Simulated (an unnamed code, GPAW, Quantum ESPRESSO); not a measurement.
# Monolayer T-Tl2O: surface electronic structure, part 2 of 7

Wanted: the bands by layer, the work function or ionisation potential, and valence spectra of monolayer T-Tl2O. Spin–orbit coupling is left out of the bands unless a step names it.

unnamed code, Quantum ESPRESSO 7.5 and GPAW 26.7.0; DFT, LDA, plane-wave PAW, default files, scalar-relativistic (the session's first sound run).

So far, gap on the k-mesh (eV): step 2 (the crystal that the slab is cut from) 0.579.

## Step 3: Relaxation

System of this step: Tl2O. The cell holds 3 atoms: 2 Tl and 1 O. Cell: a = 3.542 Å, b = 3.546 Å, c = 18.019 Å, α = 90.0°, β = 90.0°, γ = 120.0°. It derives from Tl2O. How the cell was made: sheets cut from a layered crystal; 1 sheet. Regions: L1, 1 atom (1 Tl); L2, 1 atom (1 O); L3, 1 atom (1 Tl). Vacuum lies along c.

The cut or typed positions aren't at rest, and spectra shift with geometry, so the relaxation comes first. A dispersion term is on. Its parameters are those fitted for PBE, a rough choice beside LDA, which binds strongly by itself.

Contents of input.yaml:

```yaml
crystal:
  lattice:
    - [3.541932566, 0.0, 0.0]
    - [-1.775529288, 3.070033512, 0.0]
    - [0.0, 0.0, 18.0194668916]
  atoms:
    - { symbol: Tl, position: [0.008253715, 0.004126858, 0.583783469] }
    - { symbol: O, position: [0.676318836, 0.338159418, 0.500112184] }
    - { symbol: Tl, position: [0.342476013, 0.671238007, 0.416216531] }
kpoints:
  mp_grid: { grid: [8, 8, 1] }
scf:
  occupations: { method: fermi_dirac, width: 0.02 }
  n_extra_bands: 8
hamiltonian:
  xc: lda
  pseudopotentials: { kind: paw }
  dispersion: d3bj
output:
  forces: true
  write_potential: true
  volumetric_format: []
relax:
  f_tol: 0.03
  max_steps: 45
  cell: { fix: [c, alpha, beta] }
```

Run with:

```bash
$ dft run input.yaml --threads 4 --pin off --max-ram 12288MiB --backend cpu --events-out ev --progress --plain --runs-dir out
```

Numbers of over 12 decimals in the logs are rounded to 6 here.

The log of the run:

```text
Warning: the engine holds no damping parameters fitted to this dispersion correction and functional, so the run takes those fitted to pbe (hamiltonian.dispersion, under Limitations)
[...]
Crystal: 3 atoms, lattice volume = 195.941 Å³
Basis set: ecut = 420 eV, 3775 PW (Γ)
Bands: 24, of which v1, the nominal top of the filled ones, is band 16 counted from 1 (15 counted from 0)
Symmetry: 2 space group operations
[...]
k-points: 21 of 64 (time reversal used)
[...]
SCF iter   1: F=—  HF=-22847.797636 eV  |F-HF|=—  |Δ(HF+E_count)|=         —  Δρ=7.80e-3  dr2=1.22e-1  ethr=1.77e-3  ⟨swp⟩=7.0  Hψ=2764  notcnv=0  defer=2
[...]
SCF iter   9: F=-22847.774083 eV  HF=-22847.774083 eV  |F-HF|=5.57e-9  |Δ(HF+E_count)|=   4.24e-8  Δρ=1.80e-6  dr2=7.00e-9  ethr=3.13e-10  ⟨swp⟩=8.9  Hψ=3038  notcnv=0
SCF 1 converged in 9 iterations: F = -22847.774083 eV  dr2 = 7.00e-9
[...]
relax step   1: F+E_penalty+E_count = -22847.77408255 eV  Δ(F+E_penalty+E_count) = +0.000e0 eV  max|allowed force component| = 4.268e-1 eV/Å  Δτ_max = 0.0000 Å  P = -1.580 GPa  Ω = 195.941 Å³  fix = [c, alpha, beta]  reactions: c -1.044 GPa; beta -0.006 GPa/rad  (9 SCF iters, dr2 threshold 1.00e-7 eV, accepted)
Crystal: 3 atoms, lattice volume = 182.107 Å³
Basis set: ecut = 420 eV, 3565 PW (Γ)
[...]
iter 1 solved again at ethr=2.54e-4 eV; its pass at ethr=3.10e-3 eV (dr2=8.14e-2 eV) is discarded
[...]
SCF iter   9: F=-22847.773770 eV  HF=-22847.773770 eV  |F-HF|=5.02e-8  |Δ(HF+E_count)|=   1.99e-7  Δρ=4.72e-6  dr2=5.72e-8  ethr=9.37e-10  ⟨swp⟩=10.0  Hψ=3224  notcnv=0
SCF 2 converged in 9 iterations: F = -22847.773770 eV  dr2 = 5.72e-8
[...]
relax step   2: F+E_penalty+E_count = -22847.77377005 eV  Δ(F+E_penalty+E_count) = +3.125e-4 eV  max|allowed force component| = 1.104e0 eV/Å  Δτ_max = 0.1146 Å  P = +1.516 GPa  Ω = 182.107 Å³  energy of the carried Pulay correction = +8.358e-3 eV  fix = [c, alpha, beta]  (9 SCF iters, dr2 threshold 3.00e-7 eV, rejected (line search))
Crystal: 3 atoms, lattice volume = 189.210 Å³
Basis set: ecut = 420 eV, 3703 PW (Γ)
[...]
SCF iter  12: F=-22847.850099 eV  HF=-22847.850099 eV  |F-HF|=2.18e-11  |Δ(HF+E_count)|=  3.64e-11  Δρ=5.19e-8  dr2=1.32e-11  ethr=1.00e-12  ⟨swp⟩=6.9  Hψ=2288  notcnv=0
SCF 3 converged in 12 iterations: F = -22847.850099 eV  dr2 = 1.32e-11
relax step   3: F+E_penalty+E_count = -22847.85009943 eV  Δ(F+E_penalty+E_count) = -7.602e-2 eV  max|allowed force component| = 1.167e-1 eV/Å  Δτ_max = 0.0161 Å  P = -0.860 GPa  Ω = 189.210 Å³  energy of the carried Pulay correction = +3.992e-3 eV  fix = [c, alpha, beta]  reactions: c -0.282 GPa; beta -0.003 GPa/rad  (12 SCF iters, accepted)
[...]
relax step   4: F+E_penalty+E_count = -22847.89780592 eV  Δ(F+E_penalty+E_count) = -4.771e-2 eV  max|allowed force component| = 2.709e-2 eV/Å  Δτ_max = 0.0179 Å  P = -0.193 GPa  Ω = 180.020 Å³  energy of the carried Pulay correction = +9.672e-3 eV  fix = [c, alpha, beta]  reactions: c +0.091 GPa; beta +0.000 GPa/rad  (7 SCF iters, dr2 threshold 3.00e-7 eV, accepted)
[...]
relax step   5: F+E_penalty+E_count = -22847.90554993 eV  Δ(F+E_penalty+E_count) = -7.744e-3 eV  max|allowed force component| = 1.118e-2 eV/Å  Δτ_max = 0.0215 Å  P = +0.045 GPa  Ω = 175.148 Å³  energy of the carried Pulay correction = +1.280e-2 eV  fix = [c, alpha, beta]  reactions: c +0.004 GPa; beta +0.002 GPa/rad  (7 SCF iters, dr2 threshold 2.92e-7 eV, accepted)
[...]
relax step   6: F+E_penalty+E_count = -22847.90528113 eV  Δ(F+E_penalty+E_count) = +2.688e-4 eV  max|allowed force component| = 3.751e-4 eV/Å  Δτ_max = 0.0038 Å  P = +0.015 GPa  Ω = 175.874 Å³  energy of the carried Pulay correction = +1.233e-2 eV  fix = [c, alpha, beta]  reactions: c +0.032 GPa; beta +0.001 GPa/rad  (7 SCF iters, dr2 threshold 1.19e-8 eV, accepted)
[...]
relax step   7: F+E_penalty+E_count = -22847.89843258 eV  Δ(F+E_penalty+E_count) = +6.849e-3 eV  max|allowed force component| = 1.206e-3 eV/Å  Δτ_max = 0.0000 Å  P = -0.051 GPa  Ω = 175.874 Å³  fix = [c, alpha, beta]  reactions: c -0.013 GPa; beta +0.001 GPa/rad  stress off target by 7.14e-2 GPa on what of the cell is left free  SCF on the basis re-selected at this cell (its energy is not comparable with the rows above)  (9 SCF iters)
[...]
relax step   8: F+E_penalty+E_count = -22847.89901513 eV  Δ(F+E_penalty+E_count) = -5.826e-4 eV  max|allowed force component| = 8.008e-4 eV/Å  Δτ_max = 0.0025 Å  P = -0.004 GPa  Ω = 175.182 Å³  energy of the carried Pulay correction = +4.340e-4 eV  fix = [c, alpha, beta]  reactions: c -0.011 GPa; beta +0.000 GPa/rad  (6 SCF iters, dr2 threshold 1.27e-8 eV, accepted)
[...]
SCF iter   7: F=-22847.898516 eV  HF=-22847.898516 eV  |F-HF|=7.28e-12  |Δ(HF+E_count)|=  3.64e-12  Δρ=5.34e-8  dr2=2.84e-12  ethr=1.00e-12  ⟨swp⟩=6.6  Hψ=2348  notcnv=0
SCF 9 converged in 7 iterations: F = -22847.898516 eV  dr2 = 2.84e-12
relax step   9: F+E_penalty+E_count = -22847.89851589 eV  Δ(F+E_penalty+E_count) = +4.992e-4 eV  max|allowed force component| = 9.775e-4 eV/Å  Δτ_max = 0.0000 Å  P = -0.006 GPa  Ω = 175.182 Å³  fix = [c, alpha, beta]  reactions: c -0.012 GPa; beta +0.000 GPa/rad  stress off target by 3.85e-3 GPa on what of the cell is left free  SCF on the basis re-selected at this cell (its energy is not comparable with the rows above)  (7 SCF iters)
[...]
WARN: The output density's exchange-correlation potential varies sharply where the density is thin. Do not read a vacuum level from v_tot or v_xc, or from such a field of the output density. On a cell that repeats whose density bears no net charge and no dipole along the vacuum's axis use v_es (v_loc + v_h of the components); under efield.dipole_correction with no amplitude use v_es + v_field, which holds any externa [...]
SCF converged after 7 iterations
Free energy (F): -22847.898516 eV
[...]
Internal energy: -22847.898516 eV  (E = F + TS)
E sigma→0 (E₀):  -22847.898516 eV
Entropy (-TS):   -0.000000 eV (-0.000 meV/atom)
Fermi energy:    0.156584 eV
[...]
--- Forces (eV/Å), atoms counted from 1 ---
  atom   1  Tl    -0.00007346    -0.00004248    -0.00081336
  atom   2  O     -0.00011612    -0.00006716    -0.00017415
  atom   3  Tl     0.00018140     0.00010491     0.00097249
  max |Σ_I F_I| component: 1.50e-5 eV/Å
--- Stress (GPa, compression-positive) ---
       -0.003154       0.000403      -0.000356
        0.000403      -0.003617      -0.000206
       -0.000356      -0.000206      -0.012005
  P = ⅓ Tr σ = -0.0063 GPa (-0.063 kbar)
--- Band table (eV; the first three rows and the last of 21) ---
  k-point 0: bands = [... 12 lower, -6.0582, -1.4262, -1.4262, -1.2697, 1.4090, 3.9811, 4.8318, 6.1759, ... 4 higher]
  k-point 1: bands = [... 12 lower, -5.9596, -1.7814, -1.4967, -1.1036, 2.0731, 4.1070, 5.1290, 6.3341, ... 4 higher]
  k-point 2: bands = [... 12 lower, -5.7838, -2.0757, -1.6766, -0.8187, 3.2828, 4.2289, 5.6739, 5.9666, ... 4 higher]
  k-point 20: bands = [... 12 lower, -3.4516, -2.7977, -1.9583, -0.1194, 0.4328, 2.8015, 5.4303, 6.6071, ... 4 higher]
--- Relaxed structure (7 steps of the walk, 6 accepted, 2 SCFs on fresh bases) ---
  F+E_penalty+E_count = -22847.89851589 eV   max|allowed force component| = 9.775e-4 eV/Å   (the final SCF, on the basis selected at the relaxed cell)
  cell:  # Å, volume = 175.1820 Å³
    - [3.350450, 0.00242226, 0]
    - [-1.677442, 2.900433, 0]
    - [0, 0, 18.0194668916]
  atoms:
    - { symbol: Tl, position: [0.00902982, 0.00451491, 0.585044] }
    - { symbol: O, position: [0.675706, 0.337853, 0.500038] }
    - { symbol: Tl, position: [0.342312, 0.671156, 0.415030] }
```

Wall time 18 s (4 threads of Intel Xeon Platinum 8488C (Sapphire Rapids), shared host); peak memory 0.53 GiB.

Relaxation path:

| step | energy less that of the first step (eV) | largest force component (eV/Å) | pressure (GPa) | volume (Å³) |
| --- | --- | --- | --- | --- |
| 1 | 0.0000 | 0.4268 | -1.58 | 195.94 |
| 2 | 0.0003 | 1.1041 | 1.52 | 182.11 |
| 3 | -0.0760 | 0.1167 | -0.86 | 189.21 |
| 4 | -0.1237 | 0.0271 | -0.19 | 180.02 |
| 5 | -0.1315 | 0.0112 | 0.04 | 175.15 |
| 6 | -0.1312 | 0.0004 | 0.02 | 175.87 |
| 7* | -0.1243 | 0.0012 | -0.05 | 175.87 |
| 8 | -0.1249 | 0.0008 | 0.00 | 175.18 |
| 9* | -0.1244 | 0.0010 | -0.01 | 175.18 |

Relaxation steps marked * repeat the geometry before them on a plane-wave basis chosen anew for their cell, so energy and pressure can jump there. Relaxation step 2 was tried and not accepted.

Forces are held to the 2 operations that the run works with; a distortion that breaks them can't arise in this run.

| cell as run | before | after | change |
| --- | --- | --- | --- |
| a (Å) | 3.542 | 3.350 | -5.4 % |
| b (Å) | 3.546 | 3.351 | -5.5 % |
| γ (°) | 120.04 | 120.00 | -0.0 % |

The atoms that moved most (Å, along periodic axes as changes of fractional coordinates times the final cell, across vacuum about the mean position):

| atom | dx | dy | dz | length |
| --- | --- | --- | --- | --- |
| Tl1 | 0.002 | 0.001 | 0.023 | 0.023 |
| Tl3 | 0.000 | 0.000 | -0.021 | 0.021 |

The relaxed structure:

```cif
data_structure
_symmetry_space_group_name_H-M 'P 1'
_symmetry_Int_Tables_number 1
_cell_length_a 3.3505
_cell_length_b 3.3506
_cell_length_c 18.0195
_cell_angle_alpha 90.000
_cell_angle_beta 90.000
_cell_angle_gamma 120.001
_cell_volume 175.18
loop_
_atom_site_label
_atom_site_type_symbol
_atom_site_fract_x
_atom_site_fract_y
_atom_site_fract_z
_atom_site_occupancy
Tl1 Tl 0.00903 0.00451 0.58504 1
O2 O 0.67571 0.33785 0.50004 1
Tl3 Tl 0.34231 0.67116 0.41503 1
```

This step gave:

| Item | Value |
| --- | --- |
| free energy | -22847.8985 eV |
| Fermi energy | 0.1566 eV |
| symmetry operations | 2 |
| pressure | -0.006259 GPa |
| gap on the k-mesh | 0.5520 eV |
| ionisation potential, upper face | 5.147 eV |
| upper vacuum level less the lowest empty level (Kohn–Sham affinity) | 4.595 eV |
| ionisation potential, lower face | 5.147 eV |

The relaxation ends with a largest force component of 9.8e-4 eV/Å.

## Step 4: Layer-resolved bands, DOS and potential

The main run: bands along the zone's path, the projected DOS and the planar potential.

Contents of input.yaml:

```yaml
crystal:
  lattice:
    - [3.350450389, 0.0024222567, 0.0]
    - [-1.6774419823, 2.9004326394, 0.0]
    - [0.0, 0.0, 18.0194668916]
  atoms:
    - { symbol: Tl, position: [0.0090298151, 0.0045149075, 0.5850444083] }
    - { symbol: O, position: [0.6757064636, 0.3378532318, 0.5000379643] }
    - { symbol: Tl, position: [0.3423122854, 0.6711561427, 0.4150298114] }
kpoints:
  mp_grid: { grid: [12, 12, 1] }
scf:
  occupations: { method: fermi_dirac, width: 0.02 }
  n_extra_bands: 8
hamiltonian:
  xc: lda
  pseudopotentials: { kind: paw }
output:
  forces: true
  write_potential: true
  volumetric_format: []
  efg: { contact_densities: true }
  dos:
    projected: true
    de: 0.05
    e_range: [-30, 12]
    method: { smearing: { sigma: 0.12, scheme: gaussian } }
  eigenstates:
    kpoints:
      - [0.5, 0.0, 0.0]
      - [0.45, 0.0, 0.0]
      - [0.4, 0.0, 0.0]
      - [0.35, 0.0, 0.0]
      - [0.3, 0.0, 0.0]
      - [0.25, 0.0, 0.0]
      # [... 30 more points ...]
      - [0.05555556, 0.05555556, 0.0]
      - [0.02777778, 0.02777778, 0.0]
    e_range: [-8.0, 6.0]
    unfold:
      supercell_matrix: [[1, 0, 0], [0, 1, 0], [0, 0, 1]]
      layers:
        axis: 3
        edges: [0.193047, 0.436281, 0.46674, 0.533334, 0.563736, 0.807027]
```

The log of the run:

```text
[...]
Crystal: 3 atoms, lattice volume = 175.182 Å³
Basis set: ecut = 420 eV, 3493 PW (Γ)
Bands: 24, of which v1, the nominal top of the filled ones, is band 16 counted from 1 (15 counted from 0)
Symmetry: 2 space group operations
[...]
k-points: 43 of 144 (time reversal used)
[...]
SCF iter   1: F=—  HF=-22847.372204 eV  |F-HF|=—  |Δ(HF+E_count)|=         —  Δρ=6.77e-3  dr2=7.15e-2  ethr=1.77e-3  ⟨swp⟩=6.7  Hψ=5673  notcnv=0
[...]
SCF iter   8: F=-22847.356001 eV  HF=-22847.356001 eV  |F-HF|=4.28e-8  |Δ(HF+E_count)|=   1.41e-7  Δρ=2.82e-6  dr2=4.99e-8  ethr=3.13e-10  ⟨swp⟩=9.8  Hψ=7635  notcnv=0
SCF 1 converged in 8 iterations: F = -22847.356001 eV  dr2 = 4.99e-8
[...]
NSCF: frozen V_eff on 38 k-points
[...]
SCF converged after 8 iterations
Free energy (F): -22847.356001 eV
[...]
Internal energy: -22847.356000 eV  (E = F + TS)
E sigma→0 (E₀):  -22847.356001 eV
Entropy (-TS):   -0.000000 eV (-0.000 meV/atom)
Fermi energy:    0.188458 eV
[...]
--- Forces (eV/Å), atoms counted from 1 ---
  atom   1  Tl    -0.00006902    -0.00003991     0.05428314
  atom   2  O     -0.00012551    -0.00007259     0.00008589
  atom   3  Tl     0.00018616     0.00010766    -0.05434970
  max |Σ_I F_I| component: 1.93e-5 eV/Å
[...]
atom   1  Tl V_zz =   -12.577862   η = 0.0000   by run symmetry: allowed
            electrostatic potential = -17123.342068 V   contact ρ = 15225349.421972 e/Å³
  atom   2  O  V_zz =    -0.501227   η = 0.0012   by run symmetry: allowed
            electrostatic potential = -616.465754 V   contact ρ = 2128.697226 e/Å³
  atom   3  Tl V_zz =   -12.578228   η = 0.0015   by run symmetry: allowed
            electrostatic potential = -17123.340498 V   contact ρ = 15225349.427152 e/Å³
--- Band table (eV; the first three rows and the last of 43) ---
  k-point 0: bands = [... 12 lower, -6.0573, -1.4276, -1.4276, -1.2699, 1.4094, 3.9810, 4.8316, 6.1756, ... 4 higher]
  k-point 1: bands = [... 12 lower, -6.0107, -1.6146, -1.4595, -1.1922, 1.7327, 4.0405, 4.9641, 6.2564, ... 4 higher]
  k-point 2: bands = [... 12 lower, -5.8973, -1.9373, -1.5492, -0.9974, 2.4734, 4.1822, 5.3574, 6.3929, ... 4 higher]
  k-point 42: bands = [... 12 lower, -3.4513, -2.7965, -1.9594, -0.1194, 0.4342, 2.8019, 5.4308, 6.6069, ... 4 higher]
```

Wall time 7.7 s (4 threads); peak memory 0.6 GiB; 27 s of CPU time.

Numbers from this step:

| Property | Result |
| --- | --- |
| free energy | -22847.3560 eV |
| Fermi energy | 0.1885 eV |
| gap on the k-mesh | 0.5059 eV |
| share of occupied states in no projected shell | 0.0025 of the occupied states in the window |
| ionisation potential, upper face | 5.099 eV |
| upper vacuum level less the lowest empty level (Kohn–Sham affinity) | 4.593 eV |
| ionisation potential, lower face | 5.099 eV |

A(k,E), total over k along the path and E. Zero: valence-band maximum.

Values in eV⁻¹, 12 rows by 16 columns, each cell a mean:
```
0.12 1.04 0.89 0.98 0.89 0.84 0.08 0.07 0.75 0.82 1.59 0.88 0.99 0.89 1.04 0.12
0.78 1.06 0.30 0.16 0.49 1.10 0.70 0.67 1.27 1.06 0.50 0.46 0.16 0.30 1.06 0.78
0.47 0.11 0.60 0.32 0.48 0.30 0.32 0.31 0.87 0.79 0.07 0.50 0.31 0.60 0.11 0.47
0.39 0.05 0.18 0.63 0.08 0.07 0.43 0.66 0.19 0.10 0.05 0.08 0.64 0.18 0.05 0.39
0.61 0.11 0.10 0.11 0.10 0.11 1.00 1.09 0.55 0.34 0.13 0.10 0.11 0.10 0.11 0.61
0.68 0.97 1.18 1.45 1.09 0.96 0.47 0.26 1.18 1.44 1.10 1.06 1.46 1.18 0.97 0.68
1.38 1.62 1.47 1.23 1.53 1.65 1.18 0.86 0.27 0.20 1.26 1.56 1.22 1.47 1.62 1.38
0.61 0.14 0.10 0.08 0.12 0.14 0.95 1.34 0.85 0.85 0.35 0.11 0.08 0.10 0.14 0.61
0.51 0.06 0.05 0.04 0.05 0.11 0.58 0.51 0.67 0.73 0.09 0.05 0.04 0.05 0.06 0.51
0.42 0.41 0.11 0.08 0.13 0.60 0.24 0.32 1.11 0.96 0.64 0.13 0.08 0.11 0.41 0.42
0.77 1.29 0.91 0.85 1.05 1.13 0.77 0.63 0.11 0.23 1.11 1.02 0.85 0.91 1.29 0.77
0.05 0.15 0.81 0.85 0.66 0.08 0.05 0.04 0.03 0.03 0.08 0.69 0.85 0.81 0.15 0.05
```
Columns: k along the path (Å⁻¹) from 0 to 5.12 (not evenly spaced); rows upwards: E (eV) from -7.44 to 4.73.

A(k,E), top over k along the path and E. Zero: valence-band maximum.

Values in eV⁻¹, 12 rows by 16 columns, each cell a mean:
```
0.04 0.34 0.29 0.30 0.29 0.27 0.03 0.02 0.28 0.31 0.50 0.29 0.30 0.29 0.34 0.04
0.25 0.34 0.08 0.05 0.13 0.37 0.22 0.21 0.47 0.37 0.17 0.12 0.05 0.08 0.34 0.25
0.16 0.03 0.15 0.08 0.12 0.11 0.11 0.10 0.32 0.31 0.02 0.13 0.08 0.15 0.03 0.16
0.14 0.01 0.04 0.17 0.02 0.02 0.15 0.24 0.07 0.03 0.01 0.02 0.17 0.04 0.01 0.14
0.20 0.02 0.02 0.02 0.02 0.02 0.34 0.35 0.17 0.10 0.03 0.02 0.02 0.02 0.02 0.20
0.18 0.18 0.17 0.17 0.17 0.20 0.13 0.07 0.37 0.39 0.23 0.17 0.17 0.17 0.18 0.18
0.20 0.21 0.11 0.07 0.13 0.24 0.15 0.16 0.06 0.04 0.18 0.13 0.07 0.11 0.21 0.20
0.16 0.02 0.01 0.01 0.02 0.02 0.26 0.29 0.12 0.11 0.04 0.01 0.01 0.01 0.02 0.16
0.12 0.01 0.01 0.01 0.01 0.03 0.13 0.10 0.11 0.14 0.02 0.01 0.01 0.01 0.01 0.12
0.10 0.11 0.03 0.03 0.04 0.16 0.05 0.06 0.18 0.18 0.16 0.04 0.02 0.03 0.11 0.10
0.14 0.34 0.29 0.29 0.32 0.27 0.13 0.11 0.02 0.04 0.29 0.31 0.29 0.29 0.34 0.14
0.01 0.04 0.24 0.25 0.19 0.02 0.01 0.01 0.01 0.01 0.02 0.20 0.25 0.24 0.04 0.01
```
Columns: k along the path (Å⁻¹) from 0 to 5.12 (not evenly spaced); rows upwards: E (eV) from -7.44 to 4.73.

A(k,E), middle over k along the path and E. Zero: valence-band maximum.

Ten even steps from '_' (0.01 eV⁻¹) to '@' (1.82 eV⁻¹), each cell a mean:
```
____..____________....________________::..____________..____
____________________________________......__________________
____....__________....____________..____..__________....____
....__..________..____............________..________..__....
________..____....________________________..______..________
__________......____________________________......__________
____________________________________________________________
____________________________________________________________
..______________________::::::..__________________________..
......::..______..::....______..::::::::::..______..::......
__::::--++##@@**==::::..______....::--::::==**@@##++--::::__
--**####@@@@%%@@%%####++----::________--##@@@@%%@@@@####**--
----::--::..__..----::----::__________====::..__..::--::----
________________________......----::==..____________________
..______________________::--==..__....____________________..
..____________________..____..::__..______________________..
______________________________..==::..______________________
______________________________::----..______________________
::::::..________..::::::::::--..__..::--::__________..::::::
..__....__......__..____..______________..__......__....__..
________________..________________________..________________
____________..________________________________..____________
```
Columns: k along the path (Å⁻¹) from 0 to 5.12 (not evenly spaced); rows upwards: E (eV) from -7.44 to 4.73.

(Continued in part 3 of 7.)

[Logs are printed without paths, hosts, clocks, repeated set-up lines and the standing remarks that a program may print on its own settings, such as how far it seeks lower states.]

[Hosts, paths, dates, database ids (printed as entryN), source tags and the programs' standing remarks are cut or masked in the printed files.]

[Maps of the electrostatic potential energy from the unnamed code leave out the sawtooth potential of an applied field or a dipole correction, so their vacuum need not be flat; work functions include it.]
